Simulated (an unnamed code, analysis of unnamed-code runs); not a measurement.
# Na2WO4 (Fd-3m): V_Na, q = 0, part 2 of 2

How does the lattice of Na2WO4 (Fd-3m) respond to V_Na at charge 0, and which states lie at the filling edge? The model is a cell of 56 host atoms with 1 Na taken out.

unnamed code; plane-wave PAW DFT, PBEsol; relaxation and single points of a defect supercell.

So far: The structure; Relaxing the atoms, PBEsol.

### 3. Single point on the relaxed structure

Level of this step: plane-wave PAW DFT, PBEsol; single point of a neutral defect supercell on the structure relaxed with PBEsol (unnamed code).

This run also reports how far each state near the gap is spread, and the spin density at the nuclei.

The input, q0_M1.point/input.yaml:

```yaml
crystal:
  checkpoint: "../q0_M1.relax_smeared.run"
  host: checkpoint
basis:
  ecutwfc: 420
  xc_grid: 2
hamiltonian:
  xc: pbesol
kpoints:
  mp_grid: { grid: [1, 1, 1] }
magnetization:
  spin_polarized: true
  initial_magnetization: 1
  spin_locking: { lock_magnetization: hard }
scf:
  occupations: { method: fermi_dirac, width: 0.01 }
  max_iter: 100
output:
  forces: true
  eigenvalues: true
  charged_corrections:
    epsilon: 2.87
    static_epsilon: 6.09
    defect_position: [0.875, 0.375, 0.625]
  eigenstates: { localisation: true }
  populations: true
  efg: {}
  band_densities: [{ bands: [v1, v1] }, { bands: [c1, c1] }]
  write_density: true
  write_potential: true
  volumetric_format: npy
checkpoint:
  read: "../q0_M1.relax_smeared.run"
  write: "../q0_M1.point.run"
  compress: false
  write_wavefunctions: false
  write_every: 100000
```

On the command line:

```sh
dft run input.yaml --threads 4 --pin off --max-ram 7536MiB --backend cpu --events-out ev --progress --plain --runs-dir out
```

Numbers of over 12 decimals in the logs are rounded to 6 here.

Log:

```text
[...]
crystal.checkpoint: the structure is that of <dir>, a `relax` run, at its step 5: its result, under pbesol at a charge of 0 e; 55 atoms read, 0 with a starting moment; crystal.structure_sha256 for this input is
W: output.efg is read without spin–orbit coupling, which moves field gradients at and beside such atoms by some per cent and up to a factor of two; PAW files take it under magnetization.noncollinear and magnetization.spin_orbit
[...]
Crystal: 55 atoms, lattice volume = 755.835 Å³
Basis set: ecut = 420 eV, 14771 PW (Γ), exchange–correlation on 128×128×128 points (8 copies of the dense FFT grid, shifted against one another)
Bands: 275, of which v1, the nominal top of the filled ones, is band 220 counted from 1 (219 counted from 0)
Symmetry: 1 space group operations
[...]
k-points: 1
[...]
Stability of the state it starts from, as read at its close in the collinear treatment: not read negative (Ritz values of 1 − χ₀K, real part plus size of imaginary part, from 1.1 to 1.3, by its mixing steps under no symmetry); [...]
Starting moments: Σ|m| = 1 μB on 55 of 55 sites; this step starts from the density that it was given
[...]
SCF iter   1: F=—  HF=-122172.157295 eV  |F-HF|=—  |Δ(HF+E_count)|=         —  Δρ=6.06e-7 (↑2.88e-7 ↓6.06e-7)  dr2=5.77e-9  dr2_m=3.84e-10  M=1.000 μB ∫|m|=1.226 μB  β_m=0.30  ethr=4.15e-12  ⟨swp⟩=3.0  Hψ=1366  notcnv=0
[...]
SCF iter   2: F=-122172.157295 eV  HF=-122172.157295 eV  |F-HF|=1.63e-9  |Δ(HF+E_count)|=  2.91e-11  Δρ=4.26e-7 (↑1.98e-7 ↓4.26e-7)  dr2=3.32e-9  dr2_m=1.95e-10  M=1.000 μB ∫|m|=1.226 μB  ethr=1.31e-12  ⟨swp⟩=6.5  Hψ=2351  notcnv=0
SCF 1 converged in 2 iterations: F = -122172.157295 eV  dr2 = 3.32e-9
[...]
SCF converged after 2 iterations
[...]
Magnetization: 1.0000 μB (220.0000 up, 219.0000 down)
Absolute magnetization: 1.2262 μB (∫|ρ↑−ρ↓|, with the PAW one-centre terms)
[...]
Per-site moments (μB) at R_I (Å): [(-3.091420996134775e-5, 0.961523), (-2.913947006363411e-5, 0.983067), (-3.137142109234064e-5, 0.961560), [... 52 left out ...]
Free energy (F): -122172.157295 eV
[...]
Internal energy: -122172.141370 eV  (E = F + TS)
E sigma→0 (E₀):  -122172.149332 eV
Entropy (-TS):   -0.015926 eV (-0.290 meV/atom)
Fermi energy:    4.160193 (↑ 6.625310, ↓ 4.160193) eV
[...]
--- Forces (eV/Å), atoms counted from 1 ---
  atom   1  Na    -0.00043384    -0.00008475    -0.00017833
  atom   2  Na    -0.00034652    -0.00013318     0.00042411
  atom   3  Na    -0.00018308     0.00130007     0.00082404
  [... 3 atoms left out ...]
  atom   7  Na     0.00123697    -0.00081587     0.00059557
  atom   8  Na     0.00006789    -0.00013648    -0.00017486
  [... 5 atoms left out ...]
  atom  14  Na    -0.00001826    -0.00062192    -0.00142498
  [... 12 atoms left out ...]
  atom  27  O     -0.00070514    -0.00024679    -0.00023584
  atom  28  O      0.00220129    -0.00213556     0.00243643
  [... 9 atoms left out ...]
  atom  38  O     -0.00096539    -0.00061010    -0.00138563
  [... 3 atoms left out ...]
  atom  42  O     -0.00018262     0.00029811     0.00082026
  [... 3 atoms left out ...]
  atom  46  O      0.00137419    -0.00135814     0.00148323
  [... 7 atoms left out ...]
  atom  54  O     -0.00127169    -0.00086611    -0.00150802
  [... 1 atom left out ...]
  max |Σ_I F_I| component: 6.39e-5 eV/Å
--- PAW observables at the nuclei: V_zz in 10²¹ V/m², potentials from the cell's mean, atoms counted from 1 ---
  [... 4 lines on atoms farther from the defect left out ...]
  atom   3  Na V_zz =    +0.972036   η = 0.2336   by run symmetry: allowed
            electrostatic potential = -979.649204 V   contact ρ = 5875.930181 e/Å³   contact ρ_s (e/Å³): all electrons -0.007482, valence -0.007384
  [... 6 lines on atoms farther from the defect left out ...]
  atom   7  Na V_zz =    +0.971654   η = 0.2339   by run symmetry: allowed
[...]
atom   8  Na V_zz =    +0.970350   η = 0.2341   by run symmetry: allowed
[...]
atom  14  Na V_zz =    +0.971717   η = 0.2345   by run symmetry: allowed
[...]
atom  27  O  V_zz =    -1.199204   η = 0.2108   by run symmetry: allowed
[...]
atom  28  O  V_zz =    -1.202246   η = 0.2083   by run symmetry: allowed
[...]
atom  38  O  V_zz =    -1.204998   η = 0.2017   by run symmetry: allowed
[...]
atom  42  O  V_zz =    -1.205356   η = 0.2027   by run symmetry: allowed
[...]
atom  46  O  V_zz =    -1.198740   η = 0.2124   by run symmetry: allowed
[...]
atom  54  O  V_zz =    -1.200172   η = 0.2091   by run symmetry: allowed
[...]
--- Band table (eV) ---
[...]
--- Löwdin populations: 55 sites ---
  site symbol       q [e]    m [muB]
     0     Na      8.2605    -0.0009
     1     Na      8.2641    -0.0008
     2     Na      8.2604    -0.0009
  [... 3 atoms left out ...]
     6     Na      8.2604    -0.0009
     7     Na      8.2605    -0.0009
  [... 5 atoms left out ...]
    13     Na      8.2604    -0.0009
  [... 12 atoms left out ...]
    26      O      6.6618     0.0501
    27      O      6.6619     0.0503
  [... 9 atoms left out ...]
    37      O      6.6617     0.0505
  [... 3 atoms left out ...]
    41      O      6.6617     0.0505
  [... 3 atoms left out ...]
    45      O      6.6618     0.0501
  [... 7 atoms left out ...]
    53      O      6.6618     0.0502
  [... 1 atom left out ...]
  spilling = 0.004595 (of n_electrons = 439.000000)
--- Band densities, each state counted as filled ---
  window                                       electrons  max residual (eV)  cut levels
  bands: [v1, v1]                    1.000000 + 1.000000             1.2e-8           1
  bands: [c1, c1]                    1.000000 + 1.000000             7.3e-6           0
```

Wall time 16 s (4 threads of Arm Neoverse V1, shared host); peak memory 1.4 GiB; 57 s of CPU time.

States next to the filling edge at the first k-point, on the run's own zero (eigenstates.tsv). The participation number counts the atoms that a state is spread over, of 55; bands count from 0.

```
spin  band  energy (eV)  occupation  participation  largest share on  share
down   214        4.059        1.00           21.5               O33   0.10
down   215        4.059        1.00           21.5               O33   0.10
down   216        4.094        1.00           14.4               O27   0.10
down   217        4.131        0.95           24.9               O30   0.05
down   218        4.159        0.53           23.7               O28   0.08
down   219        4.159        0.53           23.7               O38   0.07
down   220        9.157        0.00           51.9               W20   0.02
down   221        9.379        0.00           12.5               W22   0.18
down   222        9.379        0.00           12.5               W22   0.18
down   223        9.409        0.00           14.2               W22   0.17
down   224        9.409        0.00           14.2               W22   0.16
  up   214        4.000        1.00           15.1               O38   0.10
  up   215        4.003        1.00           23.5               O33   0.07
  up   216        4.003        1.00           23.5               O33   0.07
  up   217        4.073        1.00           26.7               O33   0.06
  up   218        4.073        1.00           26.7               O46   0.06
  up   219        4.097        1.00           24.9               O30   0.05
  up   220        9.152        0.00           51.8               W20   0.03
  up   221        9.368        0.00           12.8               W22   0.18
  up   222        9.368        0.00           12.8               W22   0.18
  up   223        9.398        0.00           14.3               W22   0.16
  up   224        9.398        0.00           14.3               W22   0.16
```

Löwdin populations of the atoms near the centre, and their excess over far atoms of the same element, which can also hold differences between inequivalent host sites (the log counts sites from 0):

```csv
atom,distance from the centre (Å),electrons,excess
O46,2.51,6.662,-0.066
O54,2.51,6.662,-0.066
O42,2.52,6.662,-0.066
O27,2.52,6.662,-0.066
O38,2.52,6.662,-0.066
O28,2.52,6.662,-0.066
Na3,3.09,8.260,-0.006
Na7,3.09,8.260,-0.006
```

The largest moments in the atoms' spheres: O48 0.04, O34 0.04, O49 0.04, O35 0.04, O32 0.04, O51 0.04 μB.

Isotropic hyperfine couplings from the contact spin densities (Fermi contact term with core polarisation, no dipolar part), the largest:

| atom | isotope | distance from the centre (Å) | contact spin density (e/Å³) | A (MHz) |
| --- | --- | --- | --- | --- |
| W20 | 183W | 3.86 | -0.262 | -7.3 |
| W18 | 183W | 3.86 | -0.262 | -7.3 |
| W21 | 183W | 3.86 | -0.262 | -7.3 |
| W16 | 183W | 3.86 | -0.261 | -7.3 |
| W19 | 183W | 3.86 | -0.261 | -7.3 |
| W23 | 183W | 3.86 | -0.261 | -7.3 |
| W17 | 183W | 5.92 | -0.154 | -4.3 |
| W22 | 183W | 5.91 | -0.153 | -4.3 |
| Na1 | 23Na | 3.09 | -0.00750 | -1.3 |
| Na7 | 23Na | 3.09 | -0.00749 | -1.3 |

Spin density in the ac plane at fractional y = 0.375, through the centre, with atoms of Na and O within 0.45 Å of it.

Ten even steps from '_' (-0.10 × 1e-2 e/Å³) to '@' (6.75 × 1e-2 e/Å³), each cell a mean:
```
__________________________________________..----..__
__________________....____________________..%%@@::__
________________..--::______________________::##==__
__________________==++..____________________..==--__
__________________::::______________________________
____________________________________________________
______..____________________________________________
____::++--::________________::::____________________
____--**@@##..____________..**%%--..________________
______..++==..____________..++**##--________________
______________________________..::..________________
____________________________________________________
____________________________________________________
________________..==--____________________..::..____
__________________----..__________________==##::____
__________________..::..__________________::%%**..__
__________________________________________..##**..__
____________________________________________....____
____________________________________________________
____....______________________......________________
__::++--..____________________::--++::______________
__..----::______________________..==..______________
____________________________________________________
____________________________________________________
```
Columns run along a (9.1 Å), rows up along c (9.1 Å). Atoms in or near the plane, at fractional coordinates: Na at (0.12, 0.38), Na at (0.64, 0.86), Na at (0.38, 0.12), O at (0.15, 0.64), O at (0.63, 0.13), O at (0.37, 0.87), O at (0.86, 0.35), O at (0.12, 0.12), O at (0.60, 0.61), O at (0.38, 0.38), O at (0.89, 0.90).

Valence density in the ac plane at fractional y = 0.375, through the centre, with atoms of Na and O within 0.45 Å of it. It is the smooth field of the valence electrons, not physical close to the nuclei.

Ten steps, logarithmic in the rise over the least value, from '0' (0 e/Å³) to '9' (17 e/Å³), each cell a mean:
```
21100001122100001100124543
21000002455310146521146764
10000013577521279951247764
10000013577521279951135542
00000112455310146520012221
00112222222100011100000000
01234322111000122100000000
01467531100002355310000000
02577631000013577520000000
01466521000013677520000000
01233210000113455310000000
00011100011122232100000000
01232001233322111000011100
14786202466531100000134321
15998312577631000001357642
14786202466521000002467752
01332001234310000012356531
00110000111100011112233320
01222100122100123322211100
13564211477411256642110000
24776312699721367752100001
24676311588611357642000001
23454210244200134321000111
22221100011000011110012222
```
Columns run along a (9.1 Å), rows up along c (9.1 Å). Atoms in or near the plane, at fractional coordinates: Na at (0.12, 0.38), Na at (0.64, 0.86), Na at (0.38, 0.12), O at (0.15, 0.64), O at (0.63, 0.13), O at (0.37, 0.87), O at (0.86, 0.35), O at (0.12, 0.12), O at (0.60, 0.61), O at (0.38, 0.38), O at (0.89, 0.90).

Electrostatic potential energy in the ac plane at fractional y = 0.375, through the centre, with atoms of Na and O within 0.45 Å of it. With pseudopotentials it is smooth inside the atoms' cores, unlike the true potential.

Ten even steps from '0' (-43 eV) to '9' (12 eV), each cell a mean:
```
88899999999999988899997578
88999999745899864579972027
99999998401599720058971027
99999988401599720058995469
99999888756899864579999999
99998877889999988899999999
99987788899999999999999999
99731488899999856899999999
99510389999998411699999999
99732599999998301599999999
99988999999888645899999999
99999999999877889999999999
98778999988887889999999999
86214899732588899999987899
85001799500389999999841379
86214899732599999999720169
98778899987999999888852489
99999999999999999887888899
99999999888899998887889999
98546998633689963378889999
96103898300389830158999999
86213898500489841279999998
88658999866789987899999988
78899999988999999999999987
```
Columns run along a (9.1 Å; values clipped at the 3rd and 97th percentile), rows up along c (9.1 Å). Atoms in or near the plane, at fractional coordinates: Na at (0.12, 0.38), Na at (0.64, 0.86), Na at (0.38, 0.12), O at (0.15, 0.64), O at (0.63, 0.13), O at (0.37, 0.87), O at (0.86, 0.35), O at (0.12, 0.12), O at (0.60, 0.61), O at (0.38, 0.38), O at (0.89, 0.90).

From the caveats of place-levels on the PBEsol run of this state at the zone centre alone, each cut to its opening words:

- charge 0 (1 μB): its only k-point is the zone centre, where a defect's energies can be off by tenths of an eV or more
- charge 0 (1 μB): flagged: stability check not made

### 4. Summary of results

```json
{
 "charge": "0",
 "total moment": "1.00 μB, locked in the input",
 "energy gained in the first finished relaxation of this state as set up": "1.73 eV, from the randomly displaced start",
 "largest displacement from the ideal sites": "0.14 Å",
 "atoms nearest to the centre": "O 2.51, O 2.51, O 2.52, O 2.52, O 2.52, O 2.52 Å",
 "states at the filling edge": "filled in part",
 "largest moment in an atom's sphere": "0.04 μB on O48; 5 others come within a tenth of that"
}
```

**Reading.** At charge 0 the cell relaxes by 1.73 eV from its start (a figure that depends in part on that start) in its first finished relaxation; after the last one (PBEsol) atoms stand up to 0.14 Å from the ideal sites. place-levels (PBEsol) holds charge 0 at 1 μB, and puts (0/−1) at 0.31 eV above the valence top, with a gap of 4.98 eV. The energy fell by 1.731 eV from the randomly displaced start; against the sites as typed, Na8 ends farthest off, by 0.14 Å, once the mean shift is taken out. Under PBEsol at the zone centre alone, some levels at the filling edge are filled in part, under a smearing of 0.01 eV. Limits: sampling at the zone centre alone can move energies of charged and open-shell states by tenths of an eV or more in cells of this size; PBEsol makes the gap too small and tends to spread out bound carriers; spin–orbit coupling, which can matter with heavy atoms, is left out.

[Logs are printed without paths, hosts, clocks, repeated set-up lines and the standing remarks that a program may print on its own settings, such as how far it seeks lower states.]

[Hosts, paths, dates, database ids (printed as entryN), source tags and the programs' standing remarks are cut or masked in the printed files.]

[A defect's name tells the site on which it was built; relaxed atoms can leave that site.]

[For some hosts the program warned that the k-mesh of the response run may be too coarse for force constants and the static dielectric constant; such warnings are not shown here.]
